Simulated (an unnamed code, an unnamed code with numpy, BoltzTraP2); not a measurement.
# Band extrema and thermoelectric coefficients of CuCl

How do electrons and holes move in CuCl? Find the band edges, their curvature and the transport coefficients against doping.

Method: DFT LDA, scalar-relativistic, plane waves, PAW, in the unnamed code.

Report form: the programs' logs are mostly left out.

### Step 1. Set-up

Symmetry: R3m, No. 160, trigonal system. The conventional cell has a = 3.834 Å, b = 3.834 Å, c = 9.206 Å, α = 90.00°, β = 90.00°, γ = 120.00°. Cu has 4 Cl at 2.32 to 2.38 Å nearest. Nearest to Cl lie 4 Cu at 2.32 to 2.38 Å. Farther neighbours and most contacts between anions are not listed.

### Step 2. A first look on a coarse mesh

A coarse mesh with broad smearing shows cheaply whether there is a gap and how far the cell is from rest. The later settings follow from it.

Contents of input.yaml:

```yaml
crystal:
  lattice:
    - [1.917159, 1.106872, 3.06856]
    - [-1.917159, 1.106872, 3.06856]
    - [0.0, -2.213745, 3.06856]
  atoms:
    - { symbol: Cu, position: [0.987294, 0.987294, 0.987294] }
    - { symbol: Cl, position: [0.245706, 0.245706, 0.245706] }
kpoints:
  mp_grid: { grid: [6, 6, 6] }
hamiltonian:
  xc: lda
scf:
  occupations: { method: gaussian, width: 0.1 }
output:
  forces: true
  stress: true
  eigenvalues: true
```

The run is started by

```console
$ dft run input.yaml --threads 2 --pin off --max-ram 5120MiB --backend cpu --events-out ev --progress --plain --runs-dir out
```

Elapsed: 1.7 s, on 2 threads of Arm Neoverse V2, shared host; peak memory 0.28 GiB.

Numbers from this step:

| Item | Value |
| --- | --- |
| free energy | -7600.4881 eV |
| pressure | -5.822 GPa |
| energy per atom | -3800.2441 eV |
| volume per atom | 19.53 Å³ |
| VBM k | 0, 0, 0 |
| CBM k | 0, 0, 0 |
| gap on the ground-state mesh | 0.4007 eV |
| direct gap on the ground-state mesh | 0.4007 eV |

The cell starts stretched (-5.8 GPa), and the mesh shows a gap of 0.40 eV.

### Step 3. Relaxation, k-mesh 12×12×12

Gaps and masses hang on the geometry, which is therefore relaxed at this level first.

input.yaml, the sections that differ from step 2:

```yaml
kpoints:
  mp_grid: { grid: [12, 12, 12] }
scf:
  occupations: { method: gaussian, width: 0.02 }
output:
  forces: true
  stress: true
  eigenvalues: true
  write_density: true
  write_potential: true
  elf: true
  volumetric_format: npy
relax:
  adjacent_minimum: "off"
  f_tol: 0.005
  max_steps: 80
  cell: { stress_tol: 0.05 }
# crystal, hamiltonian: as in step 2
```

Run time: 47 s. Hardware: 2 threads; peak memory 0.43 GiB.

Relaxation path:

```tsv
step	energy less that of the first step (eV)	largest force component (eV/Å)	pressure (GPa)	volume (Å³)
1	0.0000	0.0495	-5.83	39.07
2	-0.0516	0.0591	-3.67	37.37
3	-0.0768	0.0412	1.15	34.77
4	-0.0786	0.0441	-0.09	35.34
5	-0.0795	0.0176	-0.03	35.32
6	-0.0797	0.0009	0.00	35.31
7*	-0.0785	0.0010	0.01	35.31
```

Relaxation steps marked * repeat the geometry before them on a plane-wave basis chosen anew for their cell, so energy and pressure can jump there.

Forces are held to the 6 operations that the run works with; a distortion that breaks them can't arise in this run.

```tsv
cell as run	before	after	change
a (Å)	3.784	3.680	-2.7 %
b (Å)	3.784	3.680	-2.7 %
c (Å)	3.784	3.680	-2.7 %
α (°)	60.89	60.08	-1.3 %
β (°)	60.89	60.08	-1.3 %
γ (°)	60.89	60.08	-1.3 %
volume (Å³/atom)	19.53	17.65	-9.6 %
```

The atoms that moved most (Å, as changes of fractional coordinates times the final cell):

```tsv
atom	dx	dy	dz	length
Cu1	0.000	0.000	0.036	0.036
Cl2	0.000	0.000	-0.036	0.036
```

The relaxed structure:

```xyz
2
Lattice="1.8423 1.0636 3.0030 -1.8423 1.0636 3.0030 0.0000 -2.1273 3.0030" Properties=species:S:1:pos:R:3 pbc="T T T"
Cu    0.0000    0.0000    8.9306
Cl    0.0000    0.0000    2.1776
```

This step gave:

| Quantity | Value |
| --- | --- |
| free energy | -7600.5680 eV |
| pressure | 0.005931 GPa |
| energy per atom | -3800.2840 eV |
| volume per atom | 17.65 Å³ |
| gap on the ground-state mesh | 0.6309 eV |
| direct gap on the ground-state mesh | 0.6309 eV |

Valence density in the ac plane of the conventional cell at fractional y = 0.000, with atoms of Cu and Cl within 0.2 Å of it. It is the smooth field of the valence electrons, not physical close to the nuclei.

Ten steps, logarithmic in the rise over the least value, from '0' (0 e/Å³) to '9' (45 e/Å³), each cell a mean:
```
98521000001369
54211111111135
11000011100011
00000000000000
00000000000000
00000000000000
00000000000000
00000011000000
00000111100000
00000111110000
00000111100000
00000000000000
00000000000000
00000000000000
00000000000000
11100000000111
33211000001223
12321000001232
13321000001232
33210000001123
21100000000112
21100000000011
64210000000135
98520000001369
```
Columns run along a (3.7 Å), rows up along c (9.0 Å), edges of the conventional cell, whose origin can differ from the input's. Atoms in or near the plane, at fractional coordinates: Cu at (0.00, 0.99), Cl at (0.00, 0.24).

Electrostatic potential energy in the ac plane of the conventional cell at fractional y = 0.000, with atoms of Cu and Cl within 0.2 Å of it. With pseudopotentials it is smooth inside the atoms' cores, unlike the true potential.

Ten even steps from '0' (-44 eV) to '9' (13 eV), each cell a mean:
```
00268999998510
23589999999742
78899999999987
99999999999999
99999999999999
99999999999999
99999999999999
99999998999999
99999988899999
99999988899999
99999998999999
99999999999999
99999999999999
99999999999999
99999999999999
78899999999988
13589999998742
00268999998510
00269999998510
23689999999742
78899999999987
77899999999987
13589999999742
00269999998510
```
Columns run along a (3.7 Å; values clipped at the 3rd and 97th percentile), rows up along c (9.0 Å), edges of the conventional cell, whose origin can differ from the input's. Atoms in or near the plane, at fractional coordinates: Cu at (0.00, 0.99), Cl at (0.00, 0.24).

ELF in the ac plane of the conventional cell at fractional y = 0.000, with atoms of Cu and Cl within 0.2 Å of it. It is the smooth field of the valence electrons, not physical close to the nuclei.

Ten even steps from '_' (0.01) to '@' (0.84), each cell a mean:
```
%%**::..::==****++--..::==##
==--::..--**##%%##==::..::--
::....::--**##%%##++--....::
........--++****++==::......
________..::::--::....______
__________..........________
________..............______
______..................____
______..::::----::::::..____
______::--++++++++==--..____
______::==**####**++--..____
______..--++****++==::..____
________..::----::::..______
..________..........________
++==--................::--==
%%%%##++::..........--**%%%%
@@@@@@%%==::......::**@@@@@@
++##@@@@**::......==%%@@@@**
++##@@@@##--......==%%@@@@**
@@@@@@%%**::____..--##@@@@@@
####**++--..______..--++####
::::::....__________..::::::
----::..................::--
@@**--....::----::....::==##
```
Columns run along a (3.7 Å), rows up along c (9.0 Å), edges of the conventional cell, whose origin can differ from the input's. Atoms in or near the plane, at fractional coordinates: Cu at (0.00, 0.99), Cl at (0.00, 0.24).

### Step 4. Relaxing the structure, k-mesh 9×9×9

This relaxation starts from the cell in which the run before ended, with a plane-wave basis chosen for that cell.

input.yaml, the sections that differ from step 3:

```yaml
crystal:
  lattice:
    - [1.8422623635, 1.0636305084, 3.0030414299]
    - [-1.8422623635, 1.0636305084, 3.0030414299]
    - [0.0, -2.127261506, 3.0030412566]
  atoms:
    - { symbol: Cu, position: [0.9912879633, 0.9912879633, 0.9912879633] }
    - { symbol: Cl, position: [0.2417120367, 0.2417120367, 0.2417120367] }
kpoints:
  mp_grid: { grid: [9, 9, 9] }
# hamiltonian, scf, output, relax: as in step 3
```

The job ended after 6.7 s (2 threads; peak memory 0.35 GiB; 13 s of CPU time).

Little changed from the start: no atom moved by 0.005 Å and no cell edge by 0.1 %.

This step gave:

* free energy: -7600.5679 eV
* pressure: 0.005330 GPa
* energy per atom: -3800.2839 eV
* gap on the ground-state mesh: 0.6307 eV
* direct gap on the ground-state mesh: 0.6307 eV

The value for the gap on the ground-state mesh stays at 0.631 eV, as in step 3 (changed since: k-mesh 9×9×9).

### Step 5. Tight relaxation

The runs that follow take small differences, which need a base closer to rest than an ordinary relaxation gives.

input.yaml, the sections that differ from step 4:

```yaml
scf:
  occupations: { method: fixed }
output:
  forces: true
  stress: true
  eigenvalues: true
relax:
  adjacent_minimum: "off"
  f_tol: 0.001
  max_steps: 60
  cell: { stress_tol: 0.01 }
# crystal, kpoints, hamiltonian: as in step 4
```

Wall time 14 s (2 threads); peak memory 0.35 GiB.

Step by step:

```tsv
step	energy less that of the first step (eV)	largest force component (eV/Å)	pressure (GPa)	volume (Å³)
1	0.0000	0.0009	0.01	35.31
2	0.0000	0.0017	0.00	35.31
3	0.0000	0.0030	0.00	35.31
4	0.0000	0.0000	0.00	35.31
5*	0.0000	0.0001	0.00	35.31
```

Relaxation steps marked * repeat the geometry before them on a plane-wave basis chosen anew for their cell, so energy and pressure can jump there.

Forces are held to the 6 operations that the run works with; a distortion that breaks them can't arise in this run.

```tsv
cell as run	before	after	change
a (Å)	3.680	3.682	+0.1 %
b (Å)	3.680	3.682	+0.1 %
c (Å)	3.680	3.682	+0.1 %
α (°)	60.08	60.00	-0.1 %
β (°)	60.08	60.00	-0.1 %
γ (°)	60.08	60.00	-0.1 %
volume (Å³/atom)	17.65	17.65	+0.0 %
```

Final coordinates:

```xyz
2
Lattice="1.8413 1.0631 3.0065 -1.8413 1.0631 3.0065 0.0000 -2.1261 3.0065" Properties=species:S:1:pos:R:3 pbc="T T T"
Cu    0.0000    0.0000    8.9428
Cl    0.0000    0.0000    2.1783
```

Numbers from this step:

* pressure: 2.85e-4 GPa
* energy per atom: -3800.2840 eV
* gap on the ground-state mesh: 0.6318 eV
* direct gap on the ground-state mesh: 0.6318 eV

### Step 6. Bands over the whole zone

A mesh of 14×14×14 points at fixed density shows where the extrema lie and feeds the interpolation.

Contents of input.yaml:

```yaml
crystal:
  lattice:
    - [1.8412599105, 1.0630517417, 3.0065194026]
    - [-1.8412599105, 1.0630517417, 3.0065194026]
    - [0.0, -2.1261039732, 3.0065192294]
  atoms:
    - { symbol: Cu, position: [0.9914899888, 0.9914899888, 0.9914899888] }
    - { symbol: Cl, position: [0.2415100112, 0.2415100112, 0.2415100112] }
kpoints:
  mp_grid: { grid: [9, 9, 9] }
  band_path:
    path:
      - [[0.0, 0.0, 0.0], [0.5, 0.49997278, -2.722e-05], [0.6249932, 0.62495917, 0.24996598]]
      - [[0.74997959, 0.37493876, 0.37495917], [0.0, 0.0, 0.0], [0.49998639, 0.49995917, 0.49997278], [0.74998639, 0.49994556, 0.24995917], [0.5, 0.49997278, -2.722e-05]]
    npoints: 8
hamiltonian:
  xc: lda
scf:
  occupations: { method: gaussian, width: 0.01 }
  n_extra_bands: 8
output:
  eigenvalues: true
  boltztrap: { nscf_kmesh: [14, 14, 14] }
checkpoint:
  read: start.run
  write: ck
  compress: false
  write_wavefunctions: false
  write_every: 100000
```

Elapsed: 9.8 s, on 2 threads; peak memory 0.34 GiB; 19 s of CPU time.

Electronic bands along the path, in eV, zero at the Fermi level of the run; v1 is the highest filled band, c1 the lowest empty one:

```tsv
point	v4	v3	v2	v1	c1	c2
Γ	-2.30	-0.32	-0.32	-0.32	0.32	6.22
halfway	-2.18	-1.15	-1.13	-1.13	2.70	4.56
X	-2.15	-2.06	-1.80	-1.80	2.90	4.19
halfway	-2.20	-2.12	-1.72	-1.71	3.21	4.46
U	-2.21	-2.10	-1.70	-1.50	3.76	5.10
jump to K	-2.21	-2.10	-1.70	-1.50	3.76	5.10
halfway	-2.23	-1.53	-1.31	-0.66	3.00	5.64
Γ	-2.30	-0.32	-0.32	-0.32	0.32	6.22
halfway	-2.31	-1.44	-0.66	-0.66	2.08	5.74
L	-2.21	-2.13	-1.06	-1.06	2.62	6.71
halfway	-2.27	-2.08	-1.53	-1.25	4.08	5.20
W	-2.41	-2.08	-1.81	-1.40	4.69	5.39
halfway	-2.32	-2.08	-1.81	-1.55	3.59	4.67
X	-2.15	-2.06	-1.80	-1.80	2.90	4.19
```

The path shows a direct gap of 0.63 eV (valence top at Γ, conduction bottom at Γ).

### Step 7. Curvature at the band edges

Central differences along 13 directions give the curvature at each extremum. Two step lengths are used, which the caption names.

input.yaml, the sections that differ from step 6:

```yaml
kpoints:
  mp_grid: { grid: [9, 9, 9] }
output:
  eigenvalues: true
  eigenstates:
    kpoints:
      - [0.0, 0.0, 0.0]
      - [0.002344365, -0.002344365, 0.0]
      - [0.00135352, 0.00135352, -0.00270704]
      - [0.003828019, 0.003828019, 0.003828019]
      - [0.002614799, -0.000700634, -0.001914166]
      - [0.000700634, -0.002614799, 0.001914166]
      - [0.004364535, 0.001049102, 0.002706818]
      - [-0.001049102, -0.004364535, -0.002706818]
      [... 98 more points cut here ...]
# crystal, hamiltonian, scf, checkpoint: as in step 6
```

It took 5.4 s on 2 threads; peak memory 0.34 GiB; 11 s of CPU time.

This step gave:

| Quantity | Value |
| --- | --- |
| gap | 0.6318 eV |
| least direct gap at the extrema | 0.6318 eV |

Principal masses from central differences at 0.008 and 0.03 1/Å; none where several bands meet, where no mass tensor could be fitted or where the gap at the point is too small for a parabola. Band extrema:

```tsv
band	point	k1	k2	k3	valleys in the zone	degeneracy	E - E_VBM (eV)	direct gap there (eV)	m1 (m_e)	m2 (m_e)	m3 (m_e)	DOS mass of one valley (m_e)	conductivity mass (m_e)	non-parabolicity (1/eV)
conduction	Γ	0	0	0	1	1	0.6318	0.6318	0.201	0.201	0.201	0.201	0.201	-
valence	Γ	0	0	0	1	3	0	0.6318	-	-	-	-	-	-
```

Cartesian directions of the cell; blank where a level close by bends the branch within the step. Directional masses, by row:

```tsv
band	point	branch from the edge	offset from the edge (eV)	m along 100 (m_e)	m along 010 (m_e)	m along 001 (m_e)	m along 110 (m_e)	m along 101 (m_e)	m along 011 (m_e)	m along 111 (m_e)
conduction	Γ	1	0	0.201	0.201	0.201	0.201	0.201	0.201	0.201
valence	Γ	1	0	-	-	2.48	-	-	-	-
valence	Γ	2	0	-	-	2.48	-	-	-	-
valence	Γ	3	2.00e-4	0.352	0.347	0.259	0.35	0.324	0.354	0.316
```

Band alignment, in eV, zero at the valence-band maximum:

```tsv
	energy (eV)
conduction Γ	0.63
valence Γ	0.00
valence Γ	0.00
valence Γ	0.00
```

The refined gap is 0.632 eV, within a few meV of the value on the ground-state mesh. The valence top is threefold here, which spin–orbit coupling would split.

### Step 8. Transport from the interpolated bands

Boltzmann transport with one relaxation time: doping only moves the chemical potential, and τ drops out of the Seebeck and Hall coefficients.

This step: DFT LDA, scalar-relativistic, plane waves, PAW (unnamed code with numpy post-processing).

Numbers from this step:

```
hole density-of-states mass at 300 K     : 3.47 m_e, all valleys
electron density-of-states mass at 300 K : 0.221 m_e, all valleys; rough where light
gap used                                 : 0.6318 eV
```

Rigid bands, constant relaxation time; rows that the mesh does not resolve are left out; y agrees with x. Transport, by row, the first 40 of 42 rows:

```tsv
T (K)	doping (cm^-3, + holes)	mu - E_VBM (eV)	S x (uV/K)	S z (uV/K)	sigma/tau x (1/(Ω m s))	sigma/tau z (1/(Ω m s))	kappa_e/tau x (W/(m K s))	kappa_e/tau z (W/(m K s))	S² sigma/tau x (W/(m K² s))	S² sigma/tau z (W/(m K² s))	R_H, B along z (cm³/C)	Lorenz number (1e-8 V²/K²)	conductivity mass (m_e)	minority/majority carriers	mean S with tau ~ 1/DOS (uV/K)
300	-1.00e21	1.616	-14.1	-14	5.54e19	5.52e19	4.04e14	4.03e14	1.09e10	1.08e10	-0.00615	2.43	0.51	1.10e-28	-3.9
300	-3.00e20	1.17	-19.3	-19.5	2.18e19	2.19e19	1.56e14	1.57e14	8.17e9	8.37e9	-0.0206	2.39	0.387	1.20e-20	-6
300	-1.00e20	0.9282	-35.4	-35.4	8.92e18	8.87e18	6.40e13	6.41e13	1.12e10	1.11e10	-0.0624	2.4	0.317	4.10e-16	-21.8
300	1.00e17	0.1911	864.6	864.3	2.01e15	2.03e15	1.14e10	1.14e10	1.50e9	1.52e9	64.2	1.88	1.4	1.00e-6	804.1
300	1.00e18	0.1316	666.2	665.9	2.01e16	2.03e16	1.14e11	1.14e11	8.93e9	9.00e9	6.42	1.88	1.4	1.00e-8	606.8
300	3.00e18	0.1031	571.7	571.4	6.04e16	6.09e16	3.41e11	3.42e11	1.97e10	1.99e10	2.14	1.88	1.4	1.10e-9	512.4
300	1.00e19	0.0716	468.3	468	2.01e17	2.03e17	1.14e12	1.14e12	4.41e10	4.45e10	0.64	1.88	1.4	1.00e-10	409.5
300	3.00e19	0.0421	374.7	374.4	6.04e17	6.10e17	3.41e12	3.42e12	8.48e10	8.54e10	0.212	1.88	1.4	1.10e-11	317.2
300	1.00e20	0.0076	274.5	274.1	2.02e18	2.03e18	1.14e13	1.15e13	1.52e11	1.53e11	0.0624	1.88	1.39	8.50e-13	221.3
300	3.00e20	-0.0302	187.9	187.3	6.05e18	6.10e18	3.46e13	3.48e13	2.14e11	2.14e11	0.0199	1.9	1.39	6.60e-14	145.2
300	1.00e21	-0.0914	103.2	102.8	2.00e19	2.00e19	1.23e14	1.24e14	2.12e11	2.12e11	0.00552	2.06	1.41	1.80e-15	74.1
600	-1.00e21	1.612	-23.3	-23.3	5.51e19	5.50e19	7.99e14	7.99e14	2.99e10	2.98e10	-0.00617	2.42	0.512	1.40e-14	-5.6
600	-3.00e20	1.164	-41.2	-41.2	2.15e19	2.16e19	3.07e14	3.07e14	3.66e10	3.67e10	-0.0208	2.38	0.392	2.80e-10	-16.1
600	-1.00e20	0.918	-71.7	-72.1	8.73e18	8.71e18	1.19e14	1.18e14	4.49e10	4.52e10	-0.0627	2.26	0.323	9.80e-8	-31.6
600	-3.00e19	0.7572	-129.7	-130.4	3.02e18	3.00e18	3.75e13	3.73e13	5.07e10	5.09e10	-0.21	2.07	0.281	7.30e-6	-70.7
600	-1.00e19	0.6643	-204.6	-205.3	1.07e18	1.06e18	1.25e13	1.24e13	4.48e10	4.47e10	-0.631	1.95	0.264	1.30e-4	-146.7
600	-3.00e18	0.588	-299.5	-300.3	3.30e17	3.27e17	3.87e12	3.84e12	2.96e10	2.95e10	-2.1	1.95	0.257	0.0019	-243
600	-1.00e18	0.5279	-386	-386.8	1.13e17	1.12e17	1.74e12	1.73e12	1.69e10	1.67e10	-6.16	2.56	0.254	0.018	-334
600	-1.00e17	0.4415	-411.7	-410.6	2.40e16	2.37e16	2.60e12	2.61e12	4.06e9	4.00e9	-26.6	18.2	-	0.5	-472.5
600	1.00e17	0.4052	-202.8	-198.5	1.48e16	1.47e16	3.95e12	3.95e12	6.10e8	5.80e8	-33	44.5	-	0.5	-527.4
600	1.00e18	0.3206	608.3	610	2.21e16	2.22e16	2.79e12	2.76e12	8.16e9	8.24e9	1.49	21	1.3	0.019	-510.6
600	3.00e18	0.2646	641	640.8	5.95e16	5.98e16	1.57e12	1.57e12	2.44e10	2.46e10	1.71	4.39	1.42	0.0022	-16.1
600	1.00e19	0.2022	554	553.5	1.96e17	1.97e17	2.35e12	2.35e12	6.01e10	6.03e10	0.567	2	1.44	2.00e-4	410.7
600	3.00e19	0.1447	461	460.6	5.86e17	5.89e17	6.28e12	6.30e12	1.25e11	1.25e11	0.19	1.78	1.44	2.10e-5	400.6
600	1.00e20	0.0802	358.4	357.9	1.95e18	1.96e18	2.07e13	2.08e13	2.51e11	2.51e11	0.0568	1.77	1.44	1.80e-6	308.8
600	3.00e20	0.0169	266.3	265.8	5.83e18	5.86e18	6.28e13	6.30e13	4.13e11	4.14e11	0.0187	1.8	1.45	1.80e-7	220
600	1.00e21	-0.0674	171	170.6	1.91e19	1.91e19	2.17e14	2.17e14	5.58e11	5.57e11	0.00543	1.89	1.48	1.10e-8	129.7
900	-3.00e20	1.153	-61.6	-61.6	2.12e19	2.13e19	4.43e14	4.42e14	8.06e10	8.07e10	-0.0209	2.31	0.398	1.10e-6	-25.2
900	-1.00e20	0.9003	-104.4	-104.8	8.47e18	8.46e18	1.65e14	1.64e14	9.23e10	9.29e10	-0.0632	2.16	0.333	8.80e-5	-49.9
900	-3.00e19	0.7258	-175.5	-176.2	2.86e18	2.85e18	5.33e13	5.31e13	8.81e10	8.83e10	-0.211	2.07	0.297	0.0028	-109.5
900	-1.00e19	0.6154	-248.9	-249.6	1.04e18	1.03e18	2.55e13	2.54e13	6.42e10	6.41e10	-0.607	2.74	-	0.034	-190.4
900	-3.00e18	0.5324	-283	-283.2	4.24e17	4.21e17	2.81e13	2.81e13	3.40e10	3.38e10	-1.44	7.38	-	0.25	-268
900	-1.00e18	0.4967	-254.7	-254.3	2.94e17	2.92e17	3.59e13	3.60e13	1.91e10	1.89e10	-1.94	13.6	-	0.62	-303.5
900	-1.00e17	0.4794	-219.6	-218.7	2.51e17	2.50e17	4.08e13	4.09e13	1.21e10	1.19e10	-2.14	18.1	-	0.95	-320.5
900	1.00e17	0.4756	-209.3	-208.3	2.43e17	2.42e17	4.20e13	4.20e13	1.06e10	1.05e10	-2.17	19.2	-	0.95	-324.3
900	1.00e18	0.4585	-151.7	-150.1	2.14e17	2.13e17	4.69e13	4.70e13	4.92e9	4.80e9	-2.23	24.4	-	0.62	-340.8
900	3.00e18	0.4246	19	21.5	1.84e17	1.83e17	5.41e13	5.41e13	66300000	84700000	-1.85	32.8	-	0.26	-370.7
900	1.00e19	0.3513	399.7	401.2	2.36e17	2.37e17	4.38e13	4.36e13	3.77e10	3.81e10	-0.143	20.6	-	0.04	-392.4
900	3.00e19	0.2684	483.1	483	5.75e17	5.76e17	2.55e13	2.54e13	1.34e11	1.34e11	0.144	4.91	1.48	0.0048	-152.4
900	1.00e20	0.1736	406.5	406.2	1.86e18	1.87e18	3.41e13	3.42e13	3.07e11	3.08e11	0.0536	2.04	1.51	4.20e-4	239.7
```

Mean of the diagonal. Table of Seebeck coefficient by p-type doping:

```tsv
p-type doping (cm^-3)	300 K (μV/K)	600 K (μV/K)	900 K (μV/K)
1.0e17	864	-201	-209
1.0e18	666	609	-151
3.0e18	572	641	19.8
1.0e19	468	554	400
3.0e19	375	461	483
1.0e20	274	358	406
3.0e20	188	266	316
1.0e21	103	171	217
```

The density of states has structure finer than the step of the table below, so its rows give means over 0.1 eV, whole bins alone (the curve runs from -1.5 to 2.12 eV). Peaks (eV: height): -1.42: 5.54, -1.06: 5.57.

The density of states by energy, zero at the valence-band maximum; means over each step:

```tsv
energy (eV)	density of states (states/eV/cell)
-1.4	5.18
-1.3	4.18
-1.2	4.16
-1.1	4.94
-1.0	5.01
-0.9	4.45
-0.8	4.04
-0.7	3.11
-0.6	2.32
-0.5	1.83
-0.4	1.46
-0.3	1.15
-0.2	0.851
-0.1	0.570
0.0	0.122
0.1	0
0.2	0
0.3	0
0.4	0
0.5	0
0.6	6.0e-4
0.7	0.00635
0.8	0.0130
0.9	0.0190
1.0	0.0252
1.1	0.0326
1.2	0.0399
1.3	0.0493
1.4	0.0554
1.5	0.0638
1.6	0.0731
1.7	0.0814
1.8	0.0901
1.9	0.104
2.0	0.114
```

The hot, lightly doped rows show conduction by both carriers. Its onset is set by the gap, which a semilocal level does not get right.

Settings: bands on 14×14×14 points, 1648 star functions (5 a point), sums on 77×77×77; no shift of the gap.

The thermal density-of-states mass of electrons, 0.22 mₑ, agrees with 0.20 mₑ from the curvature and the valley count.

(Continued in part 2 of 2.)

[Launcher and loader lines and one remark on files are left out of these logs.]

[Logs are printed without paths, hosts, clocks, repeated set-up lines and the standing remarks that a program may print on its own settings, such as how far it seeks lower states.]

[Hosts, paths, dates, database ids (printed as entryN), source tags and the programs' standing remarks are cut or masked in the printed files.]
